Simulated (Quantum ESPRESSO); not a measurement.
# Angle-resolved view of monolayer MgCl2, strain -4 %, part 4 of 5

Wanted: the bands by layer, the work function or ionisation potential, and valence spectra of monolayer MgCl2, strain -4 %.

Quantum ESPRESSO 7.5; DFT, PBEsol, plane waves, ultrasoft GBRV pseudopotentials, scalar-relativistic.

So far, gap on the k-mesh (eV): step 2 (relaxing the atoms) 5.30.

## (5) Projected DOS and spectra (continued)

Shapes are the site's partial DOS without matrix elements, which overweights lines from ligand s bands. The intensity by emission energy less the core level's binding energy, zero at the valence-band maximum; read off at these points; values in % of the unpolarised maximum:

```csv
emission energy less the core level's binding energy (eV),Cl K-beta,"Cl K-beta, E along x","Cl K-beta, E along y","Cl K-beta, E along z","Cl L2,3","Mg L2,3"
-14.50,0.207,0.191,0.191,0.238,8.12,3.93
-14.00,0.242,0.212,0.212,0.303,18.1,9.92
-13.50,0.299,0.239,0.239,0.417,48.3,27.8
-13.00,0.358,0.270,0.270,0.535,93.8,44.9
-12.50,0.370,0.289,0.289,0.531,84.4,30.3
-12.00,0.348,0.301,0.301,0.441,37.1,11.1
-11.50,0.344,0.321,0.321,0.388,14.0,4.27
-11.00,0.362,0.351,0.351,0.383,6.77,2.22
-10.50,0.394,0.389,0.389,0.403,4.01,1.38
-10.00,0.436,0.435,0.435,0.438,2.66,0.962
-9.50,0.489,0.491,0.491,0.486,1.90,0.719
-9.00,0.555,0.559,0.559,0.546,1.43,0.570
-8.50,0.636,0.643,0.643,0.622,1.11,0.474
-8.00,0.738,0.749,0.749,0.718,0.892,0.414
-7.50,0.868,0.883,0.883,0.839,0.732,0.379
-7.00,1.04,1.06,1.06,0.997,0.612,0.366
-6.50,1.27,1.30,1.30,1.20,0.520,0.374
-6.00,1.58,1.63,1.63,1.49,0.449,0.411
-5.50,2.04,2.12,2.12,1.89,0.393,0.493
-5.00,2.76,2.89,2.89,2.50,0.350,0.660
-4.50,4.01,4.28,4.28,3.48,0.320,1.05
-4.00,6.65,7.31,7.31,5.32,0.316,2.68
-3.50,13.3,15.2,15.2,9.46,0.464,18.0
-3.00,26.6,30.4,30.4,19.2,1.13,76.3
-2.50,43.3,45.7,45.7,38.5,1.91,94.4
-2.00,65.7,64.9,64.9,67.5,1.75,47.1
-1.50,89.4,83.9,83.9,100,1.01,14.3
-1.06,99.9,89.1,89.1,122,0.659,6.00
-1.00,99.8,88.9,88.9,122,0.629,5.47
-0.50,84.8,82.7,82.7,89.0,0.380,2.19
0.00,52.2,58.5,58.5,39.8,0.208,0.828
0.50,23.0,26.5,26.5,16.0,0.139,0.381
1.00,9.92,10.9,10.9,7.97,0.119,0.264
```

The spectra weight each projected shell by its atomic cross section (Dirac–Hartree–Slater) and angular factor, for linear light with the analyser at 30° from the polarisation. Broadening, on top of any smearing of the DOS itself: a Gaussian of 0.1 eV and a Lorentzian of 0.2 eV plus 0.05 times the binding energy (full widths). Each atom is damped by exp[−depth/(λ cos θ)], θ = 0° from the normal, λ from the universal curve. Curves are cut 10 eV under the photon energy, above any shell that the free atom's threshold puts out of reach, or at the lower edge of the window: 11.2 eV at 21.2 eV, 15 eV at 150 eV, 15 eV at 1253.6 eV, 15 eV at 1486.7 eV and 15 eV at 9251.7 eV. A star in tables and legends marks shells that hold the states left over by the projection (1.0 % of the filled ones), a stand-in for orbitals that the files don't project on. Dipole terms alone, which is rough above 3 keV; no background, satellites or final-state effects.

How the area divides among the shells (%):

```csv
shell,21.2 eV,150 eV,1253.6 eV,1486.7 eV,9251.7 eV
Cl 3p,99.9,74.3,44.9,40.8,8.8
Cl 3s,0.0,25.0,54.0,58.0,90.0
```

## (6) Bands by layer

The bands are solved at chosen points on the fixed potential, and their plane-wave coefficients give each state's share by layer.

bands.in reads:

```
&control
  calculation = 'bands'
  prefix = 'pes'
  outdir = './tmp'
  pseudo_dir = './pp'
  verbosity = 'high'
/
&system
  ibrav = 0
  nat = 3
  ntyp = 2
  ecutwfc = 40.0
  ecutrho = 200.0
  occupations = 'smearing'
  nbnd = 20
  smearing = 'fd'
  degauss = 0.00147
/
&electrons
  conv_thr = 1.8e-08
  mixing_beta = 0.3
  electron_maxstep = 120
  mixing_mode = 'local-TF'
  diago_full_acc = .true.
/
ATOMIC_SPECIES
Cl 35.4500 cl_pbesol_v1.4.uspp.F.UPF
Mg 24.3050 mg_pbesol_v1.4.uspp.F.UPF
CELL_PARAMETERS angstrom
 3.776143470 0.000000000 0.000000000
 0.000000000 3.776143470 0.000000000
 0.000000000 0.000000000 17.661940610
ATOMIC_POSITIONS crystal
Cl 0.000000000 0.500000000 0.578465040
Mg 0.500000000 0.500000000 0.500000000
Cl 0.500000000 0.000000000 0.421534960
K_POINTS crystal
48
 0.50000000 0.50000000 0.00000000 1
 0.47500000 0.47500000 0.00000000 1
 0.45000000 0.45000000 0.00000000 1
 0.42500000 0.42500000 0.00000000 1
 0.40000000 0.40000000 0.00000000 1
 0.37500000 0.37500000 0.00000000 1
 ! [... 40 more points ...]
 0.50000000 0.42857143 0.00000000 1
 0.50000000 0.46428571 0.00000000 1
```

The run is started by

```bash
> OMP_NUM_THREADS=1 mpirun -n 4 pw.x -nk 4 -in bands.in > bands.out
```

What it wrote:

```text
[banner, memory and clock lines left out]
Program PWSCF v.7.5 starts

          URL

     Atomic positions and unit cell read from directory:
     ./tmp/pes.save/

     Message from routine setup:
     using ibrav=0 with symmetry is DISCOURAGED, use correct ibrav instead

     G-vector sticks info

     bravais-lattice index     =            0
     lattice parameter (alat)  =       7.1359  a.u.
     unit-cell volume          =    1699.5424 (a.u.)^3
     number of atoms/cell      =            3
     number of atomic types    =            2
     number of electrons       =        24.00
     number of Kohn-Sham states=           20
     kinetic-energy cutoff     =      40.0000  Ry
     charge density cutoff     =     200.0000  Ry
     Exchange-correlation= SLA  PW   PSX  PSC
                           (   1   4  10   8   0   0   0)

     celldm(1)=   7.135877  celldm(2)=   0.000000  celldm(3)=   0.000000
     celldm(4)=   0.000000  celldm(5)=   0.000000  celldm(6)=   0.000000

     crystal axes: (cart. coord. in units of alat)
               a(1) = (   1.000000   0.000000   0.000000 )
               a(2) = (   0.000000   1.000000   0.000000 )
               a(3) = (   0.000000   0.000000   4.677243 )

     reciprocal axes: (cart. coord. in units 2 pi/alat)
               b(1) = (  1.000000  0.000000  0.000000 )
               b(2) = (  0.000000  1.000000  0.000000 )
               b(3) = (  0.000000  0.000000  0.213801 )

     PseudoPot. # 1 for Cl read from file:
     ./pp/cl_pbesol_v1.4.uspp.F.UPF
     Pseudo is Ultrasoft + core correction, Zval =  7.0
     Generated by new atomic code, or converted to UPF format
     Using radial grid of  909 points,  6 beta functions with:
                l(1) =   0
                l(2) =   0
                l(3) =   1
                l(4) =   1
                l(5) =   2
                l(6) =   2
     Q(r) pseudized with  8 coefficients,  rinner =    1.300   1.300   1.300
                                                       1.300   1.300

     PseudoPot. # 2 for Mg read from file:
     ./pp/mg_pbesol_v1.4.uspp.F.UPF
     Pseudo is Ultrasoft, Zval = 10.0
     Generated by new atomic code, or converted to UPF format
     Using radial grid of  821 points,  7 beta functions with:
                l(1) =   0
                l(2) =   0
                l(3) =   0
                l(4) =   1
                l(5) =   1
                l(6) =   2
                l(7) =   2
     Q(r) pseudized with  8 coefficients,  rinner =    1.200   1.200   1.200
                                                       1.200   1.200

     atomic species   valence    mass     pseudopotential
     Cl                7.00    35.45000     Cl( 1.00)
     Mg               10.00    24.30500     Mg( 1.00)

      8 Sym. Ops. (no inversion) found

                                    s                        frac. trans.

      isym =  1     identity

 cryst.   s( 1) = (     1          0          0      )
                  (     0          1          0      )
                  (     0          0          1      )

 cart.    s( 1) = (  1.0000000  0.0000000  0.0000000 )
                  (  0.0000000  1.0000000  0.0000000 )
                  (  0.0000000  0.0000000  1.0000000 )

      isym =  2     180 deg rotation - cart. axis [0,0,1]

 cryst.   s( 2) = (    -1          0          0      )
                  (     0         -1          0      )
                  (     0          0          1      )

 cart.    s( 2) = ( -1.0000000  0.0000000  0.0000000 )
                  (  0.0000000 -1.0000000  0.0000000 )
                  (  0.0000000  0.0000000  1.0000000 )

      isym =  3     180 deg rotation - cart. axis [1,1,0]

 cryst.   s( 3) = (     0          1          0      )
                  (     1          0          0      )
                  (     0          0         -1      )

 cart.    s( 3) = (  0.0000000  1.0000000  0.0000000 )
                  (  1.0000000  0.0000000  0.0000000 )
                  (  0.0000000  0.0000000 -1.0000000 )

      isym =  4     180 deg rotation - cart. axis [1,-1,0]

 cryst.   s( 4) = (     0         -1          0      )
                  (    -1          0          0      )
                  (     0          0         -1      )

 cart.    s( 4) = (  0.0000000 -1.0000000  0.0000000 )
                  ( -1.0000000  0.0000000  0.0000000 )
                  (  0.0000000  0.0000000 -1.0000000 )

      isym =  5     inv. 180 deg rotation - cart. axis [0,1,0]

 cryst.   s( 5) = (     1          0          0      )
[...]
cart.    s( 5) = (  1.0000000  0.0000000  0.0000000 )
[...]
isym =  6     inv. 180 deg rotation - cart. axis [1,0,0]

 cryst.   s( 6) = (    -1          0          0      )
[...]
cart.    s( 6) = ( -1.0000000  0.0000000  0.0000000 )
[...]
isym =  7     inv.  90 deg rotation - cart. axis [0,0,-1]

 cryst.   s( 7) = (     0          1          0      )
                  (    -1          0          0      )
                  (     0          0         -1      )

 cart.    s( 7) = (  0.0000000 -1.0000000  0.0000000 )
                  (  1.0000000  0.0000000  0.0000000 )
                  (  0.0000000  0.0000000 -1.0000000 )

      isym =  8     inv.  90 deg rotation - cart. axis [0,0,1]

 cryst.   s( 8) = (     0         -1          0      )
                  (     1          0          0      )
                  (     0          0         -1      )

 cart.    s( 8) = (  0.0000000  1.0000000  0.0000000 )
                  ( -1.0000000  0.0000000  0.0000000 )
                  (  0.0000000  0.0000000 -1.0000000 )

   Cartesian axes

     site n.     atom                  positions (alat units)
         1        Cl     tau(   1) = (   0.0000000   0.5000000   2.7056216  )
         2        Mg     tau(   2) = (   0.5000000   0.5000000   2.3386215  )
         3        Cl     tau(   3) = (   0.5000000   0.0000000   1.9716214  )

   Crystallographic axes

     site n.     atom                  positions (cryst. coord.)
         1        Cl     tau(   1) = (  0.0000000  0.5000000  0.5784650  )
         2        Mg     tau(   2) = (  0.5000000  0.5000000  0.5000000  )
         3        Cl     tau(   3) = (  0.5000000  0.0000000  0.4215350  )

     number of k points=    48  Fermi-Dirac smearing, width (Ry)=  0.0015
                       cart. coord. in units 2pi/alat
        k(    1) = (   0.5000000   0.5000000   0.0000000), wk =   0.0416667
        k(    2) = (   0.4750000   0.4750000   0.0000000), wk =   0.0416667
        k(    3) = (   0.4500000   0.4500000   0.0000000), wk =   0.0416667
        k(    4) = (   0.4250000   0.4250000   0.0000000), wk =   0.0416667
[...]
k(    7) = (   0.3500000   0.3500000   0.0000000), wk =   0.0416667
        k(    8) = (   0.3250000   0.3250000   0.0000000), wk =   0.0416667
        k(    9) = (   0.3000000   0.3000000   0.0000000), wk =   0.0416667
        k(   10) = (   0.2750000   0.2750000   0.0000000), wk =   0.0416667
        k(   11) = (   0.2500000   0.2500000   0.0000000), wk =   0.0416667
        k(   12) = (   0.2250000   0.2250000   0.0000000), wk =   0.0416667
        k(   13) = (   0.2000000   0.2000000   0.0000000), wk =   0.0416667
        k(   14) = (   0.1750000   0.1750000   0.0000000), wk =   0.0416667
        k(   15) = (   0.1500000   0.1500000   0.0000000), wk =   0.0416667
        k(   16) = (   0.1250000   0.1250000   0.0000000), wk =   0.0416667
[...]
cryst. coord.
[...]
k(   41) = (   0.5000000   0.2142857   0.0000000), wk =   0.0416667
        k(   42) = (   0.5000000   0.2500000   0.0000000), wk =   0.0416667
        k(   43) = (   0.5000000   0.2857143   0.0000000), wk =   0.0416667
        k(   44) = (   0.5000000   0.3214286   0.0000000), wk =   0.0416667
        k(   45) = (   0.5000000   0.3571429   0.0000000), wk =   0.0416667
        k(   46) = (   0.5000000   0.3928571   0.0000000), wk =   0.0416667
        k(   47) = (   0.5000000   0.4285714   0.0000000), wk =   0.0416667
        k(   48) = (   0.5000000   0.4642857   0.0000000), wk =   0.0416667

     Dense  grid:    80995 G-vectors     FFT dimensions: (  36,  36, 160)

     Smooth grid:    58175 G-vectors     FFT dimensions: (  30,  30, 135)

     Dynamical RAM for                 wfc:       2.22 MB

     Dynamical RAM for     wfc (w. buffer):       2.22 MB

     Dynamical RAM for           str. fact:       2.47 MB

     Dynamical RAM for           local pot:       0.00 MB

     Dynamical RAM for          nlocal pot:       6.09 MB

     Dynamical RAM for                qrad:       3.03 MB

     Dynamical RAM for          rho,v,vnew:       8.45 MB

     Dynamical RAM for           G-vectors:       5.08 MB

     Dynamical RAM for          h,s,v(r/c):       0.07 MB

     Dynamical RAM for          <psi|beta>:       0.02 MB

     Dynamical RAM for                 psi:       4.43 MB

     Dynamical RAM for                hpsi:       4.43 MB

     Dynamical RAM for                spsi:       4.43 MB

     Dynamical RAM for      wfcinit/wfcrot:       4.44 MB

     Dynamical RAM for           addusdens:      64.88 MB

     The potential is recalculated from file :
     ./tmp/pes.save/charge-density

     negative rho (up, down):  2.944E-02 0.000E+00
     Starting wfcs are   13 randomized atomic wfcs +    7 random wfcs

     Band Structure Calculation
     Davidson diagonalization with overlap

     Computing kpt #:     1  of    12 on this pool

     Computing kpt #:     2  of    12 on this pool

     Computing kpt #:     3  of    12 on this pool

     Computing kpt #:     4  of    12 on this pool

     Computing kpt #:     5  of    12 on this pool

     Computing kpt #:     6  of    12 on this pool

     Computing kpt #:     7  of    12 on this pool

     Computing kpt #:     8  of    12 on this pool

     Computing kpt #:     9  of    12 on this pool

     Computing kpt #:    10  of    12 on this pool

     Computing kpt #:    11  of    12 on this pool

     Computing kpt #:    12  of    12 on this pool

     ethr =  7.50E-11,  avg # of iterations = 65.5

     End of band structure calculation

          k = 0.5000 0.5000 0.0000 (  7324 PWs)   bands (ev):

   -78.3341 -45.3054 -45.2995 -45.2995 -17.9869 -17.9869  -8.2512  -7.3074
    -6.8199  -6.4064  -6.4064  -6.0310   1.4056   1.4056   3.0001   3.8691
     6.0705   6.6488   6.6640   6.6640

          k = 0.4750 0.4750 0.0000 (  7296 PWs)   bands (ev):

   -78.3341 -45.3054 -45.2995 -45.2995 -17.9902 -17.9877  -8.2449  -7.3065
    -6.8203  -6.4082  -6.4042  -6.0229   1.4219   1.4258   3.0045   3.8722
     5.9498   6.4508   6.6788   6.8073

          k = 0.4500 0.4500 0.0000 (  7282 PWs)   bands (ev):

   -78.3341 -45.3054 -45.2995 -45.2995 -18.0000 -17.9898  -8.2262  -7.3038
    -6.8215  -6.4124  -6.3977  -6.0003   1.4700   1.4858   3.0176   3.8821
     5.6570   6.3911   6.4358   6.7581

          k = 0.4250 0.4250 0.0000 (  7272 PWs)   bands (ev):

   -78.3341 -45.3054 -45.2994 -45.2994 -18.0159 -17.9935  -8.1953  -7.2989
    -6.8236  -6.4156  -6.3864  -5.9667   1.5467   1.5832   3.0388   3.9009
     5.3186   6.0364   6.3732   6.7930

          k = 0.4000 0.4000 0.0000 (  7268 PWs)   bands (ev):

   -78.3341 -45.3055 -45.2993 -45.2993 -18.0376 -17.9984  -8.1525  -7.2914
    -6.8269  -6.4144  -6.3697  -5.9259   1.6461   1.7142   3.0680   3.9310
     4.9799   5.6426   6.3327   6.4622

          k = 0.3750 0.3750 0.0000 (  7262 PWs)   bands (ev):

   -78.3341 -45.3055 -45.2991 -45.2991 -18.0645 -18.0047  -8.0987  -7.2806
    -6.8319  -6.4064  -6.3464  -5.8814   1.7576   1.8728   3.1059   3.9741
     4.6523   5.2720   6.1060   6.1967

          k = 0.3500 0.3500 0.0000 (  7280 PWs)   bands (ev):

   -78.3341 -45.3056 -45.2989 -45.2989 -18.0958 -18.0121  -8.0346  -7.2653
    -6.8391  -6.3906  -6.3154  -5.8355   1.8638   2.0506   3.1562   4.0288
     4.3388   4.9360   5.7690   5.9293

          k = 0.3250 0.3250 0.0000 (  7258 PWs)   bands (ev):

   -78.3341 -45.3056 -45.2988 -45.2987 -18.1307 -18.0206  -7.9617  -7.2445
    -6.8485  -6.3669  -6.2753  -5.7901   1.9394   2.2349   3.2255   4.0401
     4.0832   4.6524   5.4696   5.6006

          k = 0.3000 0.3000 0.0000 (  7272 PWs)   bands (ev):

[...]
4.0878   4.4701   5.2283   5.2748

          k = 0.2750 0.2750 0.0000 (  7266 PWs)   bands (ev):

[...]
3.9877   4.4316   4.9885   5.0793

          k = 0.2500 0.2500 0.0000 (  7260 PWs)   bands (ev):

[...]
3.8967   4.4152   4.7676   5.0644

          k = 0.2250 0.2250 0.0000 (  7264 PWs)   bands (ev):

[...]
3.9008   4.3553   4.6246   5.1185

          k = 0.2000 0.2000 0.0000 (  7232 PWs)   bands (ev):

[...]
3.9173   4.2804   4.5512   5.1076

          k = 0.1750 0.1750 0.0000 (  7234 PWs)   bands (ev):

[...]
3.8790   4.2083   4.5223   5.1177

          k = 0.1500 0.1500 0.0000 (  7258 PWs)   bands (ev):

[...]
3.7920   4.1350   4.5130   5.1821

          k = 0.1250 0.1250 0.0000 (  7230 PWs)   bands (ev):

[...]
3.6849   4.0584   4.5091   5.2810

[...]
k = 0.5000 0.2143 0.0000 (  7256 PWs)   bands (ev):

[...]
4.5613   5.0960   5.3103   5.5243

          k = 0.5000 0.2500 0.0000 (  7252 PWs)   bands (ev):

[...]
4.8441   5.1622   5.3975   5.6420

          k = 0.5000 0.2857 0.0000 (  7252 PWs)   bands (ev):

[...]
5.0775   5.3514   5.4788   5.8141

          k = 0.5000 0.3214 0.0000 (  7252 PWs)   bands (ev):

[...]
5.2282   5.5825   5.6684   6.0242

          k = 0.5000 0.3571 0.0000 (  7264 PWs)   bands (ev):

   -78.3341 -45.3055 -45.2996 -45.2990 -18.0238 -18.0109  -8.1795  -7.2582
    -6.8696  -6.3825  -6.3607  -5.9307   1.6820   1.7061   3.0393   3.8887
     5.3843   5.7232   5.9955   6.2629

          k = 0.5000 0.3929 0.0000 (  7270 PWs)   bands (ev):

   -78.3341 -45.3054 -45.2996 -45.2992 -18.0084 -18.0009  -8.2036  -7.2877
    -6.8401  -6.3937  -6.3913  -5.9688   1.5635   1.5779   3.0302   3.8869
     5.5665   5.9047   6.3016   6.5255

          k = 0.5000 0.4286 0.0000 (  7304 PWs)   bands (ev):

   -78.3341 -45.3054 -45.2996 -45.2994 -17.9967 -17.9933  -8.2276  -7.3015
    -6.8252  -6.4070  -6.3990  -6.0006   1.4765   1.4831   3.0161   3.8794
     5.7693   6.1244   6.5848   6.8066

          k = 0.5000 0.4643 0.0000 (  7304 PWs)   bands (ev):

   -78.3341 -45.3054 -45.2996 -45.2995 -17.9894 -17.9885  -8.2449  -7.3064
    -6.8205  -6.4078  -6.4044  -6.0229   1.4234   1.4251   3.0045   3.8721
     5.9673   6.3772   6.7650   6.8312

     XML data file, pseudopotentials, collected wavefunctions

                                        0.00s GPU  (     754 calls)
```

The job ended after 61 s (4 MPI ranks of Intel Xeon at 2.50GHz (Skylake/Cascade Lake), shared host; 4 min of CPU time).

A(k,E), total over k along the path and E. Zero: valence-band maximum.

Values in eV⁻¹, 12 rows by 16 columns, each cell a mean:
```
1.63 1.51 0.56 0.75 0.93 0.85 0.80 0.82 0.89 0.81 0.78 0.70 0.11 0.16 1.43 1.63
0.05 0.03 0.02 0.02 0.24 0.82 0.85 0.84 0.63 0.06 0.02 0.02 0.01 0.01 0.03 0.05
0.01 0.01 0.01 0.01 0.02 0.04 0.07 0.05 0.02 0.01 0.01 0.01 0.01 0.01 0.01 0.01
0.01 0.01 0.01 0.01 0.01 0.02 0.02 0.02 0.01 0.01 0.01 0.01 0.01 0.01 0.01 0.01
0.01 0.02 0.01 0.02 0.02 0.02 0.02 0.02 0.02 0.02 0.02 0.02 0.02 0.01 0.02 0.01
0.03 0.03 0.03 0.04 0.05 0.06 0.07 0.06 0.06 0.06 0.06 0.05 0.04 0.04 0.03 0.03
0.32 0.56 0.84 1.02 1.54 1.76 1.76 1.73 1.64 1.43 1.14 1.07 1.01 0.87 0.55 0.31
3.04 2.87 2.63 2.57 2.48 2.48 2.45 2.43 2.32 2.25 2.37 2.42 2.56 2.74 2.87 3.05
1.22 1.41 1.62 1.51 1.10 0.95 0.91 0.93 1.17 1.42 1.23 1.05 1.09 1.17 1.34 1.21
0.55 0.35 0.12 0.06 0.05 0.04 0.04 0.04 0.05 0.10 0.41 0.59 0.52 0.41 0.44 0.56
0.02 0.02 0.02 0.02 0.02 0.01 0.01 0.01 0.02 0.02 0.02 0.02 0.02 0.02 0.02 0.02
0.01 0.01 0.01 0.01 0.01 0.01 0.01 0.01 0.01 0.01 0.01 0.01 0.01 0.01 0.01 0.01
```
Columns: k along the path (Å⁻¹) from 0 to 2.84; rows upwards: E (eV) from -6.19 to 7.21.

(Part 4 of 5 ends here.)

[Logs are printed without paths, hosts, clocks, repeated set-up lines and the standing remarks that a program may print on its own settings, such as how far it seeks lower states.]

[Hosts, paths, dates, database ids (printed as entryN), source tags and the programs' standing remarks are cut or masked in the printed files.]

[Maps of the electrostatic potential energy from the unnamed code leave out the sawtooth potential of an applied field or a dipole correction, so their vacuum need not be flat; work functions include it.]
